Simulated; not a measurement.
# The (111) face of rock-salt LuBi (6-atom slab): surface electronic structure

Aim: the bands that angle-resolved photoemission would see on the (111) face of rock-salt LuBi (6-atom slab), and the vacuum level.

Method: DFT, PBEsol, plane-wave PAW, default files, scalar-relativistic, in the first sound run; inputs show where later runs differ.

## 1. Starting point

The structure is cubic, space group Fm-3m (No. 225). Conventional cell: a = 6.204 Å, b = 6.204 Å, c = 6.204 Å, α = 90.00°, β = 90.00°, γ = 90.00°. Nearest to Bi lie 6 Lu at 3.10 Å. Lu has 6 Bi at 3.10 Å nearest. Farther neighbours are not listed.

## 2. The crystal that the slab is cut from

The crystal itself, as given and without relaxation, is the reference for what the surface changes.

The input, input.yaml:

```yaml
crystal:
  lattice:
    - [0.0, 3.1019669897, 3.1019669897]
    - [3.1019669897, 0.0, 3.1019669897]
    - [3.1019669897, 3.1019669897, 0.0]
  atoms:
    - { symbol: Bi, position: [0.0, 0.0, 0.0] }
    - { symbol: Lu, position: [0.5, 0.5, 0.5] }
kpoints:
  mp_grid: { grid: [6, 6, 6] }
scf:
  occupations: { method: fermi_dirac, width: 0.05 }
  n_extra_bands: 4
hamiltonian:
  xc: pbesol
  pseudopotentials: { kind: paw }
output:
  forces: true
  stress: true
```

Run with:

```sh
> dft run input.yaml --threads 4 --pin off --max-ram 14336MiB --backend cpu --events-out ev --progress --plain --runs-dir out
```

Numbers of over 12 decimals in the logs are rounded to 6 here.

Log:

```text
scf.n_extra_bands = 4 over 20 filled bands (N_el = 40.0): the run solves 24 bands
Engine: dft, aarch64-unknown-linux-gnu
Pseudopotentials: kind: paw
Pseudopotential: Bi, paw, valence charge 15, recommended cutoff 420 eV (normal), Bi.paw
Pseudopotential: Lu, paw, valence charge 25, recommended cutoff 420 eV (normal), Lu.paw
Functional definition: PBEsol
  exchange = pbesol_x
  correlation = pbesol_c
Crystal: 2 atoms, lattice volume = 59.695 Å³
Basis set: ecut = 420 eV, 1211 PW (Γ), exchange–correlation on 60×60×60 points (8 copies of the dense FFT grid, shifted against one another)
Bands: 24, of which v1, the nominal top of the filled ones, is band 20 counted from 1 (19 counted from 0)
Symmetry: 48 space group operations
Space group: Fm-3m (ITA 225), of the structure as read, at distance tolerance 3.9e-5 Å
k-points: 16 of 216
Non-local potential: Bi, projectors of the file, l = 0: 2, l = 1: 2, l = 2: 2, l = 3: 2
Non-local potential: Lu, projectors of the file, l = 0: 3, l = 1: 2, l = 2: 2, l = 3: 3
PAW form: soft (Blöchl's): semilocal exchange-correlation on the pseudo side does not see the compensation charge
PAW frozen core: Bi, regenerated for the run's functional, and the local potential with it (the file was generated under x = pbe(κ = 0.804, μ = 0.219515), c = pbe(β = 0.066725))
PAW frozen core: Lu, regenerated for the run's functional, and the local potential with it (the file was generated under x = pbe(κ = 0.804, μ = 0.219515), c = pbe(β = 0.066725))
PAW one-centre angular grid: Bi, 590 points (default); XC on 64 Gauss nodes
PAW one-centre angular grid: Lu, 590 points (default); XC on 64 Gauss nodes
Initial density: superposition of atomic densities (neutral atoms: chi_scale 0, normalization atom), corrected by the library's trained network
Initial wavefunctions: pseudopotential atomic-orbital guess
Functional: x = pbesol(κ = 0.804, μ = 0.123457), c = pbesol(β = 0.046)
SCF iter   1: F=—  HF=-26854.981948 eV  |F-HF|=—  |Δ(HF+E_count)|=         —  Δρ=1.91e-3  dr2=2.35e-3  ethr=1.77e-3  ⟨swp⟩=5.1  Hψ=1823  notcnv=0
preconditioner: auto → none  [insulator: Δε(μ)=0.129 eV  Ē_g=15.660 eV  σ=0.050 eV  W_gap=0.54  n_scr=14 (ndim 8)  ℏωp=29.6 eV  f_vac=0.000  D(μ)=0.55/eV (n_scr^D=0)  ε∞_Penn≈4.6]
SCF iter   2: F=—  HF=-26854.978533 eV  |F-HF|=—  |Δ(HF+E_count)|=   3.41e-3  Δρ=6.82e-4  dr2=1.27e-4  ethr=5.88e-6  ⟨swp⟩=3.2  Hψ=1119  notcnv=0
SCF iter   3: F=—  HF=-26854.978617 eV  |F-HF|=—  |Δ(HF+E_count)|=   8.35e-5  Δρ=2.79e-4  dr2=2.27e-5  ethr=3.18e-7  ⟨swp⟩=2.5  Hψ=718  notcnv=0
SCF iter   4: F=—  HF=-26854.978610 eV  |F-HF|=—  |Δ(HF+E_count)|=   6.84e-6  Δρ=1.98e-4  dr2=1.32e-5  ethr=5.67e-8  ⟨swp⟩=3.1  Hψ=858  notcnv=0
SCF iter   5: F=—  HF=-26854.978608 eV  |F-HF|=—  |Δ(HF+E_count)|=   1.63e-6  Δρ=3.41e-5  dr2=9.16e-7  ethr=3.29e-8  ⟨swp⟩=2.1  Hψ=708  notcnv=0
SCF iter   6: F=—  HF=-26854.978608 eV  |F-HF|=—  |Δ(HF+E_count)|=   2.02e-7  Δρ=9.32e-6  dr2=2.40e-8  ethr=2.50e-10  ⟨swp⟩=5.8  Hψ=2423  notcnv=0
SCF iter   7: F=-26854.978608 eV  HF=-26854.978608 eV  |F-HF|=2.02e-9  |Δ(HF+E_count)|=  3.06e-10  Δρ=1.45e-6  dr2=3.99e-10  ethr=5.99e-11  ⟨swp⟩=5.3  Hψ=1593  notcnv=0
SCF 1 converged in 7 iterations: F = -26854.978608 eV  dr2 = 3.99e-10
  greatest PAW one-centre occupation: 0.998 electrons in one spin orbital (limit 2), on the Lu atom at site 1 (counted from 0), in its partial waves of l = 0
SCF converged after 7 iterations
Free energy (F): -26854.978608 eV
Harris-Foulkes:  -26854.978608 eV  (|F-HF|=2.02e-9)
Internal energy: -26854.974245 eV  (E = F + TS)
E sigma→0 (E₀):  -26854.976426 eV
Entropy (-TS):   -0.004364 eV (-2.182 meV/atom)
Fermi energy:    12.418120 eV
--- Per-component energies (eV) ---
  E_band       = -109.591549
  E_kinetic    = 722.614661
  E_local      = -8600.135334  (includes V_loc(G=0)·N_el)
  E_nonlocal   = 1141.469900
  E_hartree    = 3482.562656
  E_xc         = -366.108673
  E_vxc        = -401.116776  (∫ρ·V_xc dr)
  E_paw        = -17765.440542  (= ΣΔE_a)
  E_vpaw       = 62.451410  (= ΣTr[D̂ρ^β])
  E_aug_tail   = -0.000425  (compensation charges beyond the density's cutoff)
  E_ewald      = -5471.218408
  E_core_change = 1.281920  (= ΣΔE_core)
  E_smearing   = -0.004364  (= −TS)
  E_closure    = -0.000000  (closes the sum)
  Σ components = -26854.978608   (vs F -26854.978608, Δ=0.00e0)
--- Forces (eV/Å), atoms counted from 1 ---
  atom   1  Bi    -0.00000000     0.00000000    -0.00000000
  atom   2  Lu     0.00000000    -0.00000000    -0.00000000
  max |Σ_I F_I| component: 1.65e-28 eV/Å
--- Stress (GPa, compression-positive) ---
       -1.900728       0.000000      -0.000000
       -0.000000      -1.900728       0.000000
        0.000000      -0.000000      -1.900728
  P = ⅓ Tr σ = -1.9007 GPa (-19.007 kbar)
```

Wall time 0.76 s (4 threads of Arm Neoverse V1, shared host); peak memory 0.35 GiB; 2.1 s of CPU time.

This step gave:

- free energy: -26854.9786 eV
- energy at zero smearing: -26854.9764 eV
- smearing term TS: 0.004364 eV
- Fermi energy: 12.42 eV
- symmetry operations: 48
- pressure: -1.901 GPa

At -1.9 GPa the cell is away from the equilibrium volume of this level: left free, it would shrink.

## 3. Relaxing the atoms

System of this step: LuBi. The cell holds 6 atoms: 3 Bi and 3 Lu. Cell: a = 4.387 Å, b = 4.387 Å, c = 22.955 Å, α = 90.0°, β = 90.0°, γ = 60.0°. It derives from LuBi. How the cell was made: stoichiometric; faces unlike. Regions: L1, 1 atom (1 Bi); L2, 1 atom (1 Lu); L3, 1 atom (1 Bi); mid, 1 atom (1 Lu); rest, 2 atoms (1 Bi and 1 Lu). Vacuum lies along c.

The cut or typed positions aren't at rest, and spectra shift with geometry, so the relaxation comes first. 3 atoms are held to stand for the bulk. A dipole correction cancels the field between unlike faces.

The input, input.yaml:

```yaml
crystal:
  lattice:
    - [4.3868437869, 0.0, 0.0]
    - [2.1934218934, 3.7991181619, 0.0]
    - [0.0, 0.0, 22.9546073826]
  atoms:
    - { symbol: Bi, position: [0.0, 0.0, 0.695050328] }
    - { symbol: Lu, position: [0.666666667, 0.666666667, 0.617030197] }
    - { symbol: Bi, position: [0.333333333, 0.333333333, 0.539010066] }
    - { symbol: Lu, position: [0.0, 0.0, 0.460989934] }
    - { symbol: Bi, position: [0.666666667, 0.666666667, 0.382969803] }
    - { symbol: Lu, position: [0.333333333, 0.333333333, 0.304949672] }
kpoints:
  mp_grid: { grid: [12, 12, 1] }
scf:
  occupations: { method: fermi_dirac, width: 0.05 }
  n_extra_bands: 8
hamiltonian:
  xc: pbesol
  pseudopotentials: { kind: paw }
output:
  forces: true
  write_potential: true
  volumetric_format: []
efield:
  axis: 3
  dipole_correction: true
relax:
  f_tol: 0.03
  max_steps: 45
  constraints: [{ sites: [3, 4, 5] }]
```

Log:

```text
[...]
Crystal: 6 atoms, lattice volume = 382.565 Å³
Basis set: ecut = 420 eV, 7499 PW (Γ), exchange–correlation on 60×60×320 points (8 copies of the dense FFT grid, shifted against one another)
Bands: 68, of which v1, the nominal top of the filled ones, is band 60 counted from 1 (59 counted from 0)
Symmetry: 6 space group operations
[...]
k-points: 19 of 144 (time reversal used)
[...]
SCF iter   1: F=—  HF=-80561.395194 eV  |F-HF|=—  |Δ(HF+E_count)|=         —  Δρ=4.50e-3  dr2=4.10e0  ethr=1.77e-3  p=-0.127 e·Å  D=-6.03e-2 V/Å  ΔV_dip=1.38 eV  dr2_dipole=3.08e0  V_vac-E_F(+/−)=5.25/3.87 eV  ⟨swp⟩=8.6  Hψ=6030  notcnv=0  defer=1
efield: sawtooth ramp at fractional position 0.9500 (placed from the atoms, in the widest stretch of the axis that holds none; the zero of the levels goes with the place), width 0.1000; the density the first Hamiltonian is built on has a dipole p = -0.127 e·Å; the dipole correction subtracts the counter field D = -6.03e-2 V/Å, which shifts the + side's vacuum level by +1.38 eV against the − side's; the planar-averaged density in the ramp window peaks in size at 1.6e-4 e/Å³
[...]
SCF iter   2: F=—  HF=-80561.331277 eV  |F-HF|=—  |Δ(HF+E_count)|=   6.39e-2  Δρ=1.95e-3  dr2=4.34e-2  ethr=1.77e-3  p=-0.126 e·Å  D=-5.94e-2 V/Å  ΔV_dip=1.36 eV  dr2_dipole=5.57e-3  V_vac-E_F(+/−)=5.14/3.78 eV  ⟨swp⟩=3.8  Hψ=1754  notcnv=0  defer=16
[...]
SCF iter   8: F=-80561.315770 eV  HF=-80561.315792 eV  |F-HF|=2.18e-5  |Δ(HF+E_count)|=   6.40e-6  Δρ=2.40e-5  dr2=1.70e-5  ethr=1.87e-8  p=-0.133 e·Å  D=-6.29e-2 V/Å  ΔV_dip=1.44 eV  dr2_dipole=7.06e-6  V_vac-E_F(+/−)=5.14/3.70 eV  ⟨swp⟩=16.1  Hψ=19500  notcnv=0
WARN: efield: at this solve's end the planar-averaged density reaches 4.23e-5 e/Å³ inside the ramp window [0.9064, 0.0936] (bound 1e-5 e/Å³); the window's nearer edge stands 4.85 Å from this solve's nearest atom along the axis. Its work functions, free energy, forces, stress, dipole, levels and responses can be off, and this figure does not tell by how much. A short vacuum, a low `basis.ecutwfc` or `basis.ecutrho_ratio` and negative occupations (`scf.occupations.method`) can put density there. See the manual's quickstart, § The vacuum guard
SCF 1 converged in 8 iterations: F = -80561.315770 eV  dr2 = 1.70e-5
[...]
relax step   1: F+E_penalty+E_count = -80561.31577038 eV  Δ(F+E_penalty+E_count) = +0.000e0 eV  max|allowed force component| = 3.715e-1 eV/Å  Δτ_max = 0.0000 Å  (8 SCF iters, dr2 threshold 2.25e-5 eV, accepted)
[...]
iter 1 solved again at ethr=5.56e-4 eV; its pass at ethr=3.10e-3 eV (dr2=6.67e-1 eV) is discarded
SCF iter   1: F=—  HF=-80561.354913 eV  |F-HF|=—  |Δ(HF+E_count)|=         —  Δρ=4.02e-3  dr2=6.62e-1  ethr=5.56e-4  p=-0.133 e·Å  D=-6.28e-2 V/Å  ΔV_dip=1.44 eV  dr2_dipole=3.51e-1  V_vac-E_F(+/−)=5.11/3.66 eV  ⟨swp⟩=1.8  Hψ=5476  notcnv=0  defer=9
efield: sawtooth ramp at fractional position 0.9500 (handed on by an earlier solve), width 0.1000; the density the first Hamiltonian is built on has a dipole p = -0.133 e·Å; the dipole correction subtracts the counter field D = -6.28e-2 V/Å, which shifts the + side's vacuum level by +1.44 eV against the − side's; the planar-averaged density in the ramp window peaks in size at 4.3e-5 e/Å³
[...]
SCF iter   2: F=—  HF=-80561.335550 eV  |F-HF|=—  |Δ(HF+E_count)|=   1.94e-2  Δρ=1.51e-3  dr2=3.92e-2  ethr=5.51e-4  p=-0.133 e·Å  D=-6.27e-2 V/Å  ΔV_dip=1.44 eV  dr2_dipole=2.30e-3  V_vac-E_F(+/−)=5.13/3.69 eV  ⟨swp⟩=4.6  Hψ=1954  notcnv=0  defer=9
[...]
SCF iter   8: F=-80561.328995 eV  HF=-80561.328999 eV  |F-HF|=4.31e-6  |Δ(HF+E_count)|=   2.39e-7  Δρ=1.46e-5  dr2=2.71e-6  ethr=7.19e-9  p=-0.132 e·Å  D=-6.25e-2 V/Å  ΔV_dip=1.43 eV  dr2_dipole=9.26e-7  V_vac-E_F(+/−)=5.12/3.68 eV  ⟨swp⟩=14.6  Hψ=17451  notcnv=0
[...]
SCF 2 converged in 8 iterations: F = -80561.328995 eV  dr2 = 2.71e-6
relax step   2: F+E_penalty+E_count = -80561.32899483 eV  Δ(F+E_penalty+E_count) = -1.322e-2 eV  max|allowed force component| = 3.002e-1 eV/Å  Δτ_max = 0.1906 Å  (8 SCF iters, dr2 threshold 8.63e-6 eV, accepted)
SCF iter   1: F=—  HF=-80561.345122 eV  |F-HF|=—  |Δ(HF+E_count)|=         —  Δρ=1.85e-3  dr2=6.86e-2  ethr=1.24e-3  p=-0.132 e·Å  D=-6.25e-2 V/Å  ΔV_dip=1.43 eV  dr2_dipole=2.89e-2  V_vac-E_F(+/−)=5.12/3.69 eV  ⟨swp⟩=5.6  Hψ=2831  notcnv=0  defer=10
[...]
SCF iter   8: F=-80561.342020 eV  HF=-80561.342021 eV  |F-HF|=8.14e-7  |Δ(HF+E_count)|=   1.05e-9  Δρ=6.23e-6  dr2=7.38e-7  ethr=4.69e-9  p=-0.133 e·Å  D=-6.27e-2 V/Å  ΔV_dip=1.44 eV  dr2_dipole=2.77e-7  V_vac-E_F(+/−)=5.13/3.69 eV  ⟨swp⟩=14.6  Hψ=16819  notcnv=0
[...]
SCF 3 converged in 8 iterations: F = -80561.342020 eV  dr2 = 7.38e-7
relax step   3: F+E_penalty+E_count = -80561.34201976 eV  Δ(F+E_penalty+E_count) = -1.302e-2 eV  max|allowed force component| = 5.074e-2 eV/Å  Δτ_max = 0.0835 Å  (8 SCF iters, dr2 threshold 5.63e-6 eV, accepted)
[...]
relax step   4: F+E_penalty+E_count = -80561.34234069 eV  Δ(F+E_penalty+E_count) = -3.209e-4 eV  max|allowed force component| = 3.281e-2 eV/Å  Δτ_max = 0.0069 Å  (6 SCF iters, accepted)
SCF iter   1: F=—  HF=-80561.342421 eV  |F-HF|=—  |Δ(HF+E_count)|=         —  Δρ=2.84e-4  dr2=7.82e-3  ethr=1.04e-4  p=-0.132 e·Å  D=-6.26e-2 V/Å  ΔV_dip=1.44 eV  dr2_dipole=5.57e-3  V_vac-E_F(+/−)=5.12/3.68 eV  ⟨swp⟩=2.7  Hψ=1917  notcnv=0  defer=10
[...]
SCF iter   7: F=-80561.342560 eV  HF=-80561.342560 eV  |F-HF|=2.64e-8  |Δ(HF+E_count)|=   9.27e-9  Δρ=1.83e-6  dr2=4.29e-8  ethr=8.33e-11  p=-0.132 e·Å  D=-6.23e-2 V/Å  ΔV_dip=1.43 eV  dr2_dipole=1.07e-8  V_vac-E_F(+/−)=5.12/3.69 eV  ⟨swp⟩=12.2  Hψ=13208  notcnv=0
[...]
SCF 5 converged in 7 iterations: F = -80561.342560 eV  dr2 = 4.29e-8
relax step   5: F+E_penalty+E_count = -80561.34255953 eV  Δ(F+E_penalty+E_count) = -2.188e-4 eV  max|allowed force component| = 1.195e-3 eV/Å  Δτ_max = 0.0146 Å  (7 SCF iters, accepted)
NSCF: frozen V_eff on 19 k-points
the band table was solved once a step of the walk had ended and its energy, with any forces and stress, was formed, with the checks that follow a solve (6708 applications of the Hamiltonian). They found nothing against the state; the energy, forces and stress were not computed again (output.eigenvalues in the input reference)
WARN: The output density's exchange-correlation potential varies sharply where the density is thin. Do not read a vacuum level from v_tot or v_xc, or from such a field of the output density. On a cell that repeats whose density bears no net charge and no dipole along the vacuum's axis use v_es (v_loc + v_h of the components); under efield.dipole_correction with no amplitude use v_es + v_field, which holds any externa [...]
SCF converged after 7 iterations
Free energy (F): -80561.342560 eV
[...]
Internal energy: -80561.293047 eV  (E = F + TS)
E sigma→0 (E₀):  -80561.317803 eV
Entropy (-TS):   -0.049513 eV (-8.252 meV/atom)
Fermi energy:    3.620571 eV
Dipole field:    D = -0.062228 V/Å  (p = -0.131562 e·Å, saw-weighted, corrected)
Work function:   Φ+ = 5.1187 eV   Φ− = 3.6896 eV
Levels:          The Fermi level and band energies are counted from a zero that moves with the ramp; work functions are not
Vacuum region:   at the solve's end the planar-averaged density reaches 4.34e-5 e/Å³ inside the ramp window [0.9064, 0.0936] (bound 1e-5 e/Å³)
[...]
--- Forces (eV/Å), atoms counted from 1 ---
  atom   1  Bi    -0.00000000     0.00000000    -0.00111425
  atom   2  Lu    -0.00000000     0.00000000     0.00119498
  atom   3  Bi     0.00000000     0.00000000     0.00116502
  atom   4  Lu     0.00000000     0.00000000     0.06282498
  atom   5  Bi    -0.00000000    -0.00000000    -0.47799642
  atom   6  Lu     0.00000000     0.00000000     0.41392078
  max |Σ_I F_I| component: 4.90e-6 eV/Å
--- Band table (eV; the first three rows and the last of 19) ---
  k-point 0: bands = [... 56 lower, 2.9942, 2.9942, 3.8912, 4.3839, 4.3839, 4.8812, 4.9390, 4.9390, ... 4 higher]
  k-point 1: bands = [... 56 lower, 2.9372, 3.0913, 3.6705, 4.1183, 4.3164, 4.7112, 4.8976, 4.9110, ... 4 higher]
  k-point 2: bands = [... 56 lower, 2.7794, 3.0549, 3.1915, 3.8407, 4.1380, 4.3119, 4.8668, 4.9920, ... 4 higher]
  k-point 18: bands = [... 56 lower, 1.5626, 2.2754, 2.3030, 3.2259, 3.8849, 4.2790, 4.6555, 5.2437, ... 4 higher]
--- Relaxed structure (5 steps of the walk, 5 accepted, 0 SCFs on fresh bases) ---
  F+E_penalty+E_count = -80561.34255953 eV   max|allowed force component| = 1.195e-3 eV/Å
  atoms:
    - { symbol: Bi, position: [-1.178866619399441e-19, -1.178866619372573e-19, 0.694442] }
    - { symbol: Lu, position: [0.666667, 0.666667, 0.613292] }
    - { symbol: Bi, position: [0.333333, 0.333333, 0.534346] }
    - { symbol: Lu, position: [0.0, 0.0, 0.460990] }
    - { symbol: Bi, position: [0.666667, 0.666667, 0.382970] }
    - { symbol: Lu, position: [0.333333, 0.333333, 0.304949672] }
```

It took 86 s on 4 threads; peak memory 1.1 GiB; 5.7 min of CPU time.

Step by step:

| step | energy less that of the first step (eV) | largest force component (eV/Å) |
| --- | --- | --- |
| 1 | 0.0000 | 0.3715 |
| 2 | -0.0132 | 0.3002 |
| 3 | -0.0262 | 0.0507 |
| 4 | -0.0266 | 0.0328 |
| 5 | -0.0268 | 0.0012 |

The run keeps the 6 symmetry operations that it works with, so distortions that break them were not tested.

The atoms that moved most (Å):

| atom | dx | dy | dz | length |
| --- | --- | --- | --- | --- |
| Bi3 | 0.000 | 0.000 | -0.107 | 0.107 |
| Lu2 | 0.000 | 0.000 | -0.086 | 0.086 |
| Bi1 | 0.000 | 0.000 | -0.014 | 0.014 |

The relaxed structure:

```xyz
6
Lattice="4.3868 0.0000 0.0000 2.1934 3.7991 0.0000 0.0000 0.0000 22.9546" Properties=species:S:1:pos:R:3
Bi    0.0000    0.0000   15.9406
Lu    4.3868    2.5327   14.0779
Bi    2.1934    1.2664   12.2657
Lu    0.0000    0.0000   10.5818
Bi    4.3868    2.5327    8.7909
Lu    2.1934    1.2664    7.0000
```

This step gave:

```yaml
free_energy: -80561.3426 eV
energy_at_zero_smearing: -80561.3178 eV
smearing_term_ts: 0.04951 eV
fermi_energy: 3.621 eV
symmetry_operations: 6
work_function_upper_face: 5.120 eV
work_function_lower_face: 3.688 eV
```

The relaxation ends 4.5 meV an atom lower, with a largest force component of 0.0012 eV/Å on the free atoms.

(Continued in part 2 of 4.)

[Logs are printed without paths, hosts, clocks, repeated set-up lines and the standing remarks that a program may print on its own settings, such as how far it seeks lower states.]

[Hosts, paths, dates, database ids (printed as entryN), source tags and the programs' standing remarks are cut or masked in the printed files.]

[Maps of the electrostatic potential energy from the program leave out the sawtooth potential of an applied field or a dipole correction, so their vacuum need not be flat; work functions include it.]
